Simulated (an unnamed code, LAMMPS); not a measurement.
# Structural relaxation of amorphous ZrO2 at 5.20 g/cm^3 (84 atoms)

Wanted: the relaxed structure of amorphous ZrO2 at 5.20 g/cm^3 (84 atoms) and its electronic structure.

Calculated with the unnamed code; Kohn-Sham DFT, PBE, PAW (set soft_2), plane waves.

## 1. The structure

The cell holds 84 atoms: 28 Zr and 56 O. Its edges and angles: a = 10.328 Å, b = 10.328 Å, c = 10.328 Å, α = 90.0°, β = 90.0°, γ = 90.0°. 84 atoms (28 Zr, 56 O) placed at random at 5.2 g/cm³, melted at 5000 K for 10 ps at fixed volume with the Morse and Coulomb pair potential with partial charges (Pedone, Malavasi, Menziani, Cormack and Segre, J. Phys. Chem. B 110, 11780 (2006)). Quenched from 5000 K to 300 K at 50 K/ps and fixed volume, held 5 ps, then minimised at fixed cell. The density is one point of a scan and needn't be that of the real material.

What the set-up can't give: The quench rate of 50 K/ps is orders of magnitude faster than experiment, which tends to freeze in extra defects. The starting topology of bonds comes from the classical model. Only the Γ point is sampled in the main run, in a cell whose shortest periodic width is 10 Å.

## 2. Making the structure

A classical potential makes the cell.

This step: classical MD, Morse and Coulomb pair potential with partial charges (Pedone, Malavasi, Menziani, Cormack and Segre, J. Phys. Chem. B 110, 11780 (2006)) (LAMMPS 22 Jul 2025 - Update 4).

Contents of in.lmp:

```
# melt-quench of Zr28O56
units metal
atom_style charge
boundary p p p
region box block 0 10.3283 0 10.3283 0 10.3283
create_box 2 box
mass 1 91.2240   # Zr
mass 2 15.9990   # O
create_atoms 1 random 28 35088 NULL overlap 1.5 maxtry 2000
create_atoms 2 random 56 35095 NULL overlap 1.5 maxtry 2000
pair_style hybrid/overlay pedone 5.5 coul/long 8.0
pair_coeff * * coul/long
pair_coeff 1 2 pedone 0.206237 2.479675 2.436997 1   # Zr-O
pair_coeff 2 2 pedone 0.042395 1.379316 3.618701 22   # O-O
set type 1 charge 2.4
set type 2 charge -1.2
kspace_style pppm 1.0e-4
neigh_modify delay 0 every 1 check yes
thermo_style custom step time temp pe press density
thermo_modify norm yes
timestep 0.002
thermo 100
min_style cg
minimize 1e-4 1e-4 200 2000
reset_timestep 0
velocity all create 5000 35089 mom yes dist gaussian
fix lim all nve/limit 0.05
fix lan all langevin 5000 5000 0.2 35090 zero yes
thermo 500
run 1000 post no
unfix lim
unfix lan
thermo 833
fix md all nvt temp 5000 5000 0.2
run 5000 post no
unfix md
thermo 4700
fix md all nvt temp 5000 300 0.2
run 47000 post no
unfix md
thermo 1250
fix md all nvt temp 300 300 0.2
run 2500 post no
unfix md
thermo 100
min_style cg
minimize 0 1e-3 2000 20000
write_dump all custom glass.dump id type xs ys zs modify sort id
```

Started as:

```sh
lmp -in in.lmp -log none -nocite
```

Numbers of over 12 decimals in the logs are rounded to 6 here.

Log:

```text
LAMMPS (22 Jul 2025 - Update 4)
Created orthogonal box = (0 0 0) to (10.3283 10.3283 10.3283)
Created 28 atoms
Created 56 atoms
PPPM initialization ...
  G vector (1/distance) = 0.38733958
  grid = 12 12 12
  estimated relative force accuracy = 5.374322e-05
   Step          Time           Temp          PotEng         Press         Density
         0   0              0              0.89785614     1815686.4      5.2000655
        79   0.158          0             -15.036526     -6065.5979      5.2000655
79 steps with 84 atoms
Minimization stats:
  Stopping criterion = energy tolerance
[... 36 lines left out ...]
     55000   110            248.41592     -15.19488      -23517.175      5.2000655
     55500   111            323.54318     -15.200672     -23701.365      5.2000655
2500 steps with 84 atoms
   Step          Time           Temp          PotEng         Press         Density
     55500   111            323.54318     -15.200672     -23701.365      5.2000655
     55510   111.02         323.54318     -15.235824     -29410.165      5.2000655
10 steps with 84 atoms
Minimization stats:
  Stopping criterion = linesearch alpha is zero
  Energy initial, next-to-last, final =
     -15.2006718818365  -15.2358239813993  -15.2358239813993
  Force two-norm initial, final = 11.503036 0.69575109
  Iterations, force evaluations = 10 55
```

## 3. Single point at the start

The forces at the start show how far the geometry lies from a minimum of this functional.

Contents of input.yaml:

```yaml
crystal:
  lattice:
    - [10.3283, 0.0, 0.0]
    - [0.0, 10.3283, 0.0]
    - [0.0, 0.0, 10.3283]
  atoms:
    - { symbol: Zr, position: [0.90242, 0.37151, 0.53832] }
    - { symbol: Zr, position: [0.74333, 0.86689, 0.84821] }
    - { symbol: Zr, position: [0.69018, 0.48928, 0.79153] }
    - { symbol: Zr, position: [0.42249, 0.55151, 0.25723] }
    - { symbol: Zr, position: [0.20491, 0.41546, 0.42489] }
    - { symbol: Zr, position: [0.50577, 0.85818, 0.28353] }
    - { symbol: Zr, position: [0.36246, 0.97857, 0.91545] }
    - { symbol: Zr, position: [0.87217, 0.88728, 0.19195] }
    - { symbol: Zr, position: [0.03091, 0.60593, 0.22581] }
    - { symbol: Zr, position: [0.07108, 0.78982, 0.90695] }
    - { symbol: Zr, position: [0.62929, 0.10834, 0.11264] }
    - { symbol: Zr, position: [0.59926, 0.15681, 0.76596] }
    - { symbol: Zr, position: [0.11158, 0.92626, 0.39311] }
    - { symbol: Zr, position: [0.08847, 0.17253, 0.65311] }
    - { symbol: Zr, position: [0.5881, 0.71304, 0.57124] }
    - { symbol: Zr, position: [0.3955, 0.00884, 0.53788] }
    - { symbol: Zr, position: [0.56624, 0.2944, 0.37269] }
    - { symbol: Zr, position: [0.36704, 0.43769, 0.69134] }
    - { symbol: Zr, position: [0.01926, 0.24338, 0.21079] }
    - { symbol: Zr, position: [0.38648, 0.31029, 0.98616] }
    - { symbol: Zr, position: [0.44043, 0.67369, 0.96698] }
    - { symbol: Zr, position: [0.24348, 0.72685, 0.66235] }
    - { symbol: Zr, position: [0.75634, 0.48928, 0.11154] }
    - { symbol: Zr, position: [0.74487, 0.0486, 0.49209] }
    - { symbol: Zr, position: [0.31346, 0.13225, 0.21872] }
    - { symbol: Zr, position: [0.93831, 0.68173, 0.59984] }
    - { symbol: Zr, position: [0.05629, 0.46169, 0.88261] }
    - { symbol: Zr, position: [0.8742, 0.19095, 0.93952] }
    - { symbol: O, position: [0.85484, 0.49499, 0.92464] }
    - { symbol: O, position: [0.1281, 0.07493, 0.26011] }
    - { symbol: O, position: [0.36027, 0.62069, 0.79359] }
    - { symbol: O, position: [0.74272, 0.36177, 0.43247] }
    - { symbol: O, position: [0.02393, 0.30368, 0.0097] }
    - { symbol: O, position: [0.89515, 0.16493, 0.57183] }
    - { symbol: O, position: [0.20669, 0.88456, 0.78384] }
    - { symbol: O, position: [0.67369, 0.70108, 0.75758] }
    - { symbol: O, position: [0.08644, 0.63286, 0.76239] }
    - { symbol: O, position: [0.18845, 0.03917, 0.5443] }
    - { symbol: O, position: [0.93333, 0.42941, 0.20732] }
    - { symbol: O, position: [0.24829, 0.29795, 0.59639] }
    - { symbol: O, position: [0.4676, 0.71665, 0.15515] }
    - { symbol: O, position: [0.54749, 0.52088, 0.63778] }
    - { symbol: O, position: [0.47473, 0.24988, 0.16743] }
    - { symbol: O, position: [0.83062, 0.52081, 0.6509] }
    - { symbol: O, position: [0.40639, 0.41219, 0.40244] }
    - { symbol: O, position: [0.41379, 0.8161, 0.61105] }
    - { symbol: O, position: [0.67825, 0.13591, 0.3111] }
    - { symbol: O, position: [0.01998, 0.35636, 0.7077] }
    - { symbol: O, position: [0.60242, 0.46321, 0.23766] }
    - { symbol: O, position: [0.25864, 0.55212, 0.56716] }
    - { symbol: O, position: [0.04455, 0.29035, 0.41725] }
    - { symbol: O, position: [0.77469, 0.75029, 0.5098] }
    - { symbol: O, position: [0.90269, 0.9635, 0.38385] }
    - { symbol: O, position: [0.27285, 0.80702, 0.99068] }
    - { symbol: O, position: [0.37791, 0.49596, 0.06263] }
    - { symbol: O, position: [0.73564, 0.28419, 0.06478] }
    - { symbol: O, position: [0.91912, 0.81083, 0.75573] }
    - { symbol: O, position: [0.67716, 0.91558, 0.18462] }
    - { symbol: O, position: [0.41724, 0.06393, 0.73082] }
    - { symbol: O, position: [0.90086, 0.09372, 0.12798] }
    - { symbol: O, position: [0.57546, 0.93417, 0.4575] }
    - { symbol: O, position: [0.75229, 0.28535, 0.79727] }
    - { symbol: O, position: [0.89764, 0.85026, 0.99552] }
    - { symbol: O, position: [0.4094, 0.14832, 0.39276] }
    - { symbol: O, position: [0.09902, 0.78416, 0.53311] }
    - { symbol: O, position: [0.24771, 0.3856, 0.85501] }
    - { symbol: O, position: [0.07244, 0.61501, 0.02209] }
    - { symbol: O, position: [0.21901, 0.56776, 0.28835] }
    - { symbol: O, position: [0.8378, 0.66842, 0.18772] }
    - { symbol: O, position: [0.69745, 0.98981, 0.68936] }
    - { symbol: O, position: [0.27316, 0.13714, 0.01635] }
    - { symbol: O, position: [0.00598, 0.5387, 0.45545] }
    - { symbol: O, position: [0.52745, 0.85386, 0.9078] }
    - { symbol: O, position: [0.00756, 0.1035, 0.82089] }
    - { symbol: O, position: [0.05011, 0.80489, 0.24461] }
    - { symbol: O, position: [0.50477, 0.14068, 0.94641] }
    - { symbol: O, position: [0.50113, 0.34491, 0.81205] }
    - { symbol: O, position: [0.44602, 0.99809, 0.14982] }
    - { symbol: O, position: [0.2135, 0.30954, 0.23666] }
    - { symbol: O, position: [0.7272, 0.05251, 0.93205] }
    - { symbol: O, position: [0.31914, 0.90983, 0.36511] }
    - { symbol: O, position: [0.61357, 0.55555, 0.96919] }
    - { symbol: O, position: [0.50394, 0.68386, 0.39272] }
    - { symbol: O, position: [0.59548, 0.1879, 0.56468] }
kpoints:
  mp_grid: { grid: [1, 1, 1] }
hamiltonian:
  xc: pbe
scf:
  occupations: { method: fermi_dirac, width: 0.025 }
output:
  forces: true
```

Started as:

```sh
dft run input.yaml --threads 4 --pin off --max-ram 8192MiB --backend cpu --events-out ev --progress --plain --runs-dir out
```

Log:

```text
Engine: dft, x86_64-unknown-linux-gnu
Pseudopotentials: kind: paw
Pseudopotential: Zr, paw, valence charge 12, recommended cutoff 420 eV (normal), Zr.paw
Pseudopotential: O, paw, valence charge 6, recommended cutoff 420 eV (normal), O.paw
[... 5 lines on functional and potentials left out ...]
Crystal: 84 atoms, lattice volume = 1101.759 Å³
Basis set: ecut = 420 eV, 21559 PW (Γ), exchange–correlation on 144×144×144 points (8 copies of the dense FFT grid, shifted against one another)
Bands: 420, of which v1, the nominal top of the filled ones, is band 336 counted from 1 (335 counted from 0)
Symmetry: 1 space group operations
Space group: P1 (ITA 1), of the structure as read, at distance tolerance 1.0e-4 Å
k-points: 1
[... 5 lines on functional and potentials left out ...]
Initial density: superposition of atomic densities (neutral atoms: chi_scale 0, normalization atom), corrected by the library's trained network
Initial wavefunctions: pseudopotential atomic-orbital guess
Functional: x = pbe(κ = 0.804, μ = 0.219515), c = pbe(β = 0.066725)
SCF iter   1: F=—  HF=-149057.263095 eV  |F-HF|=—  |Δ(HF+E_count)|=         —  Δρ=4.03e-3  dr2=1.20e-1  ethr=1.77e-3  ⟨swp⟩=5.0  Hψ=1536  notcnv=0  defer=45
preconditioner: auto → Resta (q_TF=auto, 2.512 Å⁻¹)  ε∞=4.0  [insulator: Δε(μ)=3.167 eV  Ē_g=16.139 eV  σ=0.025 eV  W_gap=1.00  n_scr=304 (ndim 8)  ℏωp=27.8 eV  f_vac=0.056  D(μ)=0.00/eV (n_scr^D=0)  ε∞_Penn≈4.0]
SCF iter   2: F=—  HF=-149057.250896 eV  |F-HF|=—  |Δ(HF+E_count)|=   1.22e-2  Δρ=2.11e-3  dr2=2.30e-2  ethr=1.78e-5  ⟨swp⟩=2.0  Hψ=825  notcnv=0  defer=78
SCF iter   3: F=—  HF=-149057.254346 eV  |F-HF|=—  |Δ(HF+E_count)|=   3.45e-3  Δρ=9.34e-4  dr2=6.45e-3  ethr=3.42e-6  ⟨swp⟩=2.0  Hψ=529  notcnv=0  defer=47
automatic band count: iteration 3 solves 389 bands in place of 420: the levels show a gap, and the empty bands left out lie too high to hold charge; the band table lists the bands solved (type scf.n_extra_bands for more)
SCF iter   4: F=—  HF=-149057.256041 eV  |F-HF|=—  |Δ(HF+E_count)|=   1.70e-3  Δρ=1.97e-4  dr2=3.93e-4  ethr=9.60e-7  ⟨swp⟩=2.0  Hψ=513  notcnv=0  defer=47
SCF iter   5: F=—  HF=-149057.256273 eV  |F-HF|=—  |Δ(HF+E_count)|=   2.32e-4  Δρ=1.33e-4  dr2=1.80e-4  ethr=5.84e-8  ⟨swp⟩=2.0  Hψ=566  notcnv=0  defer=47
SCF iter   6: F=—  HF=-149057.256275 eV  |F-HF|=—  |Δ(HF+E_count)|=   2.11e-6  Δρ=4.50e-5  dr2=2.11e-5  ethr=2.68e-8  ⟨swp⟩=2.0  Hψ=566  notcnv=0  defer=47
SCF iter   7: F=—  HF=-149057.258772 eV  |F-HF|=—  |Δ(HF+E_count)|=   2.50e-3  Δρ=1.88e-5  dr2=4.02e-6  ethr=3.13e-9  ⟨swp⟩=2.0  Hψ=719  notcnv=0  defer=47
SCF iter   8: F=—  HF=-149057.258774 eV  |F-HF|=—  |Δ(HF+E_count)|=   1.81e-6  Δρ=9.59e-6  dr2=9.79e-7  ethr=5.99e-10  ⟨swp⟩=2.0  Hψ=566  notcnv=0  defer=47
SCF iter   9: F=—  HF=-149057.258775 eV  |F-HF|=—  |Δ(HF+E_count)|=   5.81e-7  Δρ=2.50e-6  dr2=1.03e-7  ethr=1.46e-10  ⟨swp⟩=2.0  Hψ=513  notcnv=0  defer=47
SCF iter  10: F=-149057.258775 eV  HF=-149057.258775 eV  |F-HF|=1.73e-8  |Δ(HF+E_count)|=   1.47e-7  Δρ=2.05e-6  dr2=4.57e-8  ethr=1.49e-11  ⟨swp⟩=4.0  Hψ=1098  notcnv=0
SCF 1 converged in 10 iterations: F = -149057.258775 eV  dr2 = 4.57e-8
  greatest PAW one-centre occupation: 0.995 electrons in one spin orbital (limit 2), on the Zr atom at site 0 (counted from 0), in its partial waves of l = 0
SCF converged after 10 iterations
Free energy (F): -149057.258775 eV
Harris-Foulkes:  -149057.258775 eV  (|F-HF|=1.73e-8)
Internal energy: -149057.258775 eV  (E = F + TS)
E sigma→0 (E₀):  -149057.258775 eV
Fermi energy:    10.660807 eV
--- Per-component energies (eV) ---
  E_band       = -3669.181663
  E_kinetic    = 19153.429117
  E_local      = -41537.202331  (includes V_loc(G=0)·N_el)
  E_nonlocal   = 4801.248681
  E_hartree    = 14386.120262
  E_xc         = -8697.664879
  E_vxc        = -10666.740069  (∫ρ·V_xc dr)
  E_paw        = -91521.841828  (= ΣΔE_a)
  E_vpaw       = -4192.291640  (= ΣTr[D̂ρ^β])
  E_aug_tail   = 0.138460  (compensation charges beyond the density's cutoff)
  E_ewald      = -45641.486258
  E_smearing   = -0.000000  (= −TS)
  E_closure    = 0.000000  (closes the sum)
  Σ components = -149057.258775   (vs F -149057.258775, Δ=0.00e0)
--- Forces (eV/Å), atoms counted from 1 ---
  atom   1  Zr    -1.82164350     0.39857317    -1.42510572
  atom   2  Zr     0.47190576    -0.41518418    -1.23038251
  atom   3  Zr    -0.22685482    -0.15388572     0.57406773
  atom   4  Zr     0.52052162    -0.19279519    -0.25470350
  atom   5  Zr    -0.96148224    -0.46866348     0.55924329
  atom   6  Zr    -0.31645746     0.31590857    -0.19261320
  atom   7  Zr     0.00555453    -0.66727413     0.08608319
  atom   8  Zr    -0.66122299    -0.08215655    -0.19304475
  atom   9  Zr    -0.46125863    -0.26102425    -0.23054784
  atom  10  Zr    -0.09039930    -0.49519246    -0.21390545
  atom  11  Zr     0.01802984     0.53749295     0.25654483
  atom  12  Zr     0.92051346    -0.08412774    -0.14152887
  atom  13  Zr     0.40344222     0.32214370    -0.02293718
  atom  14  Zr    -1.38676976    -0.26394089     1.05227932
[...]
atom  83  O      0.01575066    -0.17052952    -0.09240330
  atom  84  O     -0.06077045    -0.25366874    -0.16345144
  max |Σ_I F_I| component: 2.09e-5 eV/Å
```

Elapsed: 8.9 s, on 4 threads of Intel Xeon Platinum 8488C (Sapphire Rapids), shared host; peak memory 1.6 GiB; 29 s of CPU time.

Reading the cycles: dr2 is the Hartree energy of the density residual (eV), the measure of convergence; HF is the Harris–Foulkes estimate of the energy, which meets the free energy F at convergence.

The run gave:

```yaml
free_energy: -149057.2588 eV
free_energy_per_atom: -1774.4912 eV/atom
scf_cycles: 10
r_m_s_force_component: 0.426 eV/Å
longest_force: 2.347 eV/Å
fermi_energy: 10.66 eV
```

The r.m.s. force component of 0.43 eV/Å sets the starting point.

Neighbours are counted within 2.82 Å (O-Zr).

Length of the force by element and coordination:

```
element  coordination  atoms  mean length of the force (eV/Å)  spread   least   most
      O           all     56                            0.412   0.197  0.0722  0.935
      O             2      3                            0.715   0.156   0.589  0.935
      O             3     41                            0.391   0.182  0.0722  0.798
      O             4     12                            0.407   0.192   0.142  0.774
     Zr           all     28                            0.967   0.530   0.341   2.35
     Zr             6     20                            0.934   0.568   0.341   2.35
     Zr             7      7                             1.11   0.395   0.636   1.89
     Zr             8      1                            0.596       0   0.596  0.596
```

[end of part 1 of 4]

[Logs are printed without paths, hosts, clocks, repeated set-up lines and the standing remarks that a program may print on its own settings, such as how far it seeks lower states.]

[Hosts, paths, dates, database ids (printed as entryN), source tags and the programs' standing remarks are cut or masked in the printed files.]
